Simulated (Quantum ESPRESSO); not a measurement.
# MgS (Niningerite): potentials for phonons, part 3 of 3

Wanted: the same phonon run on MgS (Niningerite) at several levels.

Quantum ESPRESSO 7.5; DFT LDA, scalar-relativistic, plane waves, PseudoDojo norm-conserving pseudopotentials.

So far. Step 6 (Modes with the sum rule): The rule moves no optical mode by more than 0.1 cm⁻¹. Step 7 (The LO-TO splitting (1 0 0)): The field moves one mode, from 251 to 402 cm⁻¹; the others stay.

**10. Linear response at Γ, LDA, GBRV ultrasoft**

Level of this step: DFT LDA, scalar-relativistic, plane waves, GBRV ultrasoft pseudopotentials (Quantum ESPRESSO).

It starts from a fresh copy of the ground state of step 9.

ph.in

```
phonons
&inputph
   prefix = 'x'
   outdir = './tmp'
   fildyn = 'g.dyn'
   tr2_ph = 1.0d-18
   epsil = .true.
/
0.000000000000 0.000000000000 0.000000000000
```

On the command line:

```bash
OMP_NUM_THREADS=1 mpirun -n 4 ph.x -nk 4 -in ph.in > ph.out
```

Output:

```text
[banners, grids, parts of the stress and lines that vanish by symmetry left out]
[banner, memory and clock lines left out]
Program PHONON v.7.5

[...]
Exchange-correlation= PZ
                           (   1   1   0   0   0   0   0)
[...]
kinetic-energy cut-off    =      45.0000  Ry
     charge density cut-off    =     270.0000  Ry
     convergence threshold     =      1.0E-18
[...]
Exchange-correlation= PZ
                           (   1   1   0   0   0   0   0)
[...]
q = (   0.0000000   0.0000000   0.0000000 )
     49 Sym.Ops. (with q -> -q+G )
     G cutoff =  321.2922  (  16889 G-vectors)     FFT grid: ( 36, 36, 36)
     G cutoff =  214.1948  (   9377 G-vectors)  smooth grid: ( 30, 30, 30)
     number of k points=    16
[...]
Mode symmetry, O_h (m-3m)  point group:
[...]
Dielectric constant
[...]
End of electric fields calculation
          Dielectric constant in cartesian axis
[...]
Ey  (       -0.00000        2.29554       -0.00000 )
      Ez  (       -0.00000       -0.00000        2.29554 )
           atom    2  S     Mean Z*:       -2.37828
      Ex  (       -2.37828        0.00000        0.00000 )
      Ey  (        0.00000       -2.37828       -0.00000 )
      Ez  (        0.00000        0.00000       -2.37828 )
          Effective charges Sum: Mean:       -0.08274
[...]
Effective charges (d Force / dE) in cartesian axis with asr applied:
           atom    1  Mg    Mean Z*:        2.33691
[...]
atom    2  S     Mean Z*:       -2.33691
[...]
q = (    0.000000000   0.000000000   0.000000000 )
[...]
freq (    1) =      -0.281696 [THz] =      -9.396375 [cm-1]
     freq (    2) =      -0.281696 [THz] =      -9.396375 [cm-1]
     freq (    3) =      -0.281696 [THz] =      -9.396375 [cm-1]
     freq (    4) =       7.545858 [THz] =     251.702719 [cm-1]
     freq (    5) =       7.545858 [THz] =     251.702719 [cm-1]
     freq (    6) =       7.545858 [THz] =     251.702719 [cm-1]
[...]
Mode symmetry, O_h (m-3m)  point group:
     freq (   1-   3) =         -9.4  [cm-1]   --> T_1u G_15  G_4- I
     freq (   4-   6) =        251.7  [cm-1]   --> T_1u G_15  G_4- I
```

Run time: 29 s. Hardware: 4 MPI ranks of Arm Neoverse V2, shared host.

Read from the output:

```
miss of the charge sum rule                                       : 0.08274 e
largest acoustic frequency at the zone centre before the sum rule : -9.4 cm⁻¹
highest optical zone-centre mode (no LO-TO term)                  : 251.7 cm⁻¹
lowest optical zone-centre mode                                   : 251.7 cm⁻¹
mean high-frequency dielectric constant                           : 5.854
largest Born charge in size (third of the trace)                  : 2.378 e
```

Born charge (rows field, columns displacement), before the sum rule (e), principal values of the symmetric part by kind of site:

| atom | atoms with these values | low | middle | high | mean |
| --- | --- | --- | --- | --- | --- |
| Mg1 | 1 | 2.30 | 2.30 | 2.30 | 2.30 |
| S2 | 1 | -2.38 | -2.38 | -2.38 | -2.38 |

In full for S2:

```
-2.38  0.00  0.00
 0.00 -2.38  0.00
 0.00  0.00 -2.38
```

The acoustic modes at Γ come out as far as 9.4 cm⁻¹ from zero, where they should vanish, a small numerical error; the Born charges miss their sum rule by 0.083 e, too much: mesh or cutoff is short for the field response.

**11. Modes with the sum rule, LDA, GBRV ultrasoft**

dynmat.in

```
&input
   fildyn = 'g.dyn'
   asr = 'simple'
   fileig = 'dynmat.eig'
   lperm = .true.
/
```

On the command line:

```bash
dynmat.x -in dynmat.in > dynmat.out
```

Output:

```text
[banners, grids, parts of the stress and lines that vanish by symmetry left out]
[banner, memory and clock lines left out]
Program DYNMAT v.7.5

     Reading Dynamical Matrix from file g.dyn
     ...Force constants read
     ...epsilon and Z* read
     A direction for q was not specified:TO-LO splitting will be absent

     Polarizability (A^3 units)
     multiply by 0.381957 for Clausius-Mossotti correction
        13.033140    0.000000    0.000000
         0.000000   13.033140    0.000000
[...]
IR activities are in (D/A)^2/amu units

# mode   [cm-1]    [THz]      IR
    1      0.00    0.0000    0.0000
    2      0.00    0.0000    0.0000
    3      0.00    0.0000    0.0000
    4    251.88    7.5512    9.1139
    5    251.88    7.5512    9.1139
    6    251.88    7.5512    9.1139

Electronic dielectric permittivity tensor (relative, adimensional)
[...]
... with zone-center polar mode contributions
[...]
0.000000   14.935264    0.000000
         0.000000    0.000000   14.935264
```

Elapsed: 0.52 s, on 1 thread.

This step gave:

* highest optical zone-centre mode (no LO-TO term): 251.9 cm⁻¹
* lowest optical zone-centre mode: 251.9 cm⁻¹
* mean static dielectric constant: 14.94

Unit eigenvectors of the mass-weighted matrix after the sum rule; no LO-TO term. Modes at Γ, with each element's share of the kinetic energy:

| mode | frequency (cm⁻¹) | symmetry | Mg % | S % |
| --- | --- | --- | --- | --- |
| 1 | 0.0 | acoustic | 43 | 57 |
| 2 | 0.0 | acoustic | 43 | 57 |
| 3 | 0.0 | acoustic | 43 | 57 |
| 4 | 251.9 | T1u | 57 | 43 |
| 5 | 251.9 | T1u | 57 | 43 |
| 6 | 251.9 | T1u | 57 | 43 |

With LDA and GBRV ultrasoft the highest optical mode lies at 252 cm⁻¹, +0.4 % from the first level, in a cell 0.2 % smaller.

**12. Modes along a direction of q (0 0 1)**

dynmat.in

```
&input
   fildyn = 'g.dyn'
   asr = 'simple'
   fileig = 'dynmat.eig'
   q(1) = 0.0
   q(2) = 0.0
   q(3) = 1.0
/
```

On the command line:

```bash
dynmat.x -in dynmat.in > dynmat.out
```

Output:

```text
[banner, memory and clock lines left out]
Program DYNMAT v.7.5

     Reading Dynamical Matrix from file g.dyn
     ...Force constants read
     ...epsilon and Z* read

     Polarizability (A^3 units)
     multiply by 0.381957 for Clausius-Mossotti correction
        13.033140    0.000000    0.000000
         0.000000   13.033140    0.000000
         0.000000    0.000000   13.033140

     IR activities are in (D/A)^2/amu units

# mode   [cm-1]    [THz]      IR
    1     -0.00   -0.0000    0.0000
    2     -0.00   -0.0000    0.0000
    3      0.00    0.0000    0.0000
    4    251.88    7.5512    9.1139
    5    251.88    7.5512    9.1139
    6    402.31   12.0611    9.1139
```

It took 0.52 s on 1 thread.

Read from the output:

| Property | Result |
| --- | --- |
| highest mode moved by the LO-TO term | 402.3 cm⁻¹ |

Zone-centre frequencies as printed; negative means imaginary. Modes:

| mode | frequency (cm⁻¹) |
| --- | --- |
| 1 | 0 |
| 2 | 0 |
| 3 | 0 |
| 4 | 251.9 |
| 5 | 251.9 |
| 6 | 402.3 |

The field moves one mode, from 252 to 402 cm⁻¹; the others stay.

**13. All levels side by side**

Simple sum rule. Levels:

| functional | potentials | ecutwfc (Ry) | k mesh | volume (Å³/atom) | pressure (GPa) | gap (eV) | optical mode 1 (cm⁻¹) | optical mode 2 (cm⁻¹) | optical mode 3 (cm⁻¹) | mean ε∞ | CPU time (s) |
| --- | --- | --- | --- | --- | --- | --- | --- | --- | --- | --- | --- |
| LDA | PseudoDojo norm-conserving | 84 | 6x6x6 | 16.9 | -0.01 | 2.645 | 251 | 251 | 251 | 5.855 | 260.3 |
| LDA | GBRV ultrasoft | 45 | 6x6x6 | 16.87 | -0.05 | 2.646 | 251.9 | 251.9 | 251.9 | 5.854 | 126.4 |

**14. Outcome**

| Property | Result |
| --- | --- |
| space group after relaxation | Fm-3m |
| volume per atom | 16.9 Å³ |
| gap on the k-mesh | 2.64 eV |
| highest optical zone-centre mode (no LO-TO term) | 251.0 cm⁻¹ |
| highest mode moved by the LO-TO term (probably not converged in the k mesh) | 402.0 cm⁻¹ |
| mean high-frequency dielectric constant (probably not converged in the k mesh) | 5.86 |
| largest Born charge in size (third of the trace) (probably not converged in the k mesh) | 2.38 e |
| mean static dielectric constant (probably not converged in the k mesh) | 15.0 |
| imaginary optical modes at the zone centre, first level (no q mesh in this session) | none |
| highest listed optical mode, LDA with PseudoDojo NC | 251.0 cm⁻¹ |
| highest listed optical mode, LDA with GBRV ultrasoft | 251.9 cm⁻¹ |

Counted from their means, the levels span 0.2 % in volume and 0.4 % in the highest listed mode, with one functional throughout. Left out of this account: PBE with PseudoDojo NC, since it is gradient-corrected and no frozen-mode check or second program bears its response out. What is said of the levels holds for those shown. At the LDA level the optical modes of MgS (Niningerite) at the zone centre (no LO-TO term) lie at 251 cm⁻¹. Along the directions run, the highest mode that the macroscopic field moves lies at 402 cm⁻¹. Lattice motion raises the mean dielectric constant from 5.855 to 15.02. The Born charges miss their sum rule by 0.083 e, a sign that the k mesh or the cutoff is short for the field response. ε∞, the Born charges and what follows from them are probably not converged in the k mesh. The Lyddane-Sachs-Teller relation holds: (ωLO/ωTO)² is 2.57 and ε₀/ε∞ is 2.57. These are harmonic frequencies at zero temperature: anharmonic shifts and linewidths and thermal expansion are left out. The LDA runs differ in the fit of the correlation energy, Perdew-Zunger in some and Perdew-Wang in others.

[Host names and launcher messages were left out of these logs when they were recorded.]

[Logs are printed without paths, hosts, clocks, repeated set-up lines and the standing remarks that a program may print on its own settings, such as how far it seeks lower states.]

[Hosts, paths, dates, database ids (printed as entryN), source tags and the programs' standing remarks are cut or masked in the printed files.]
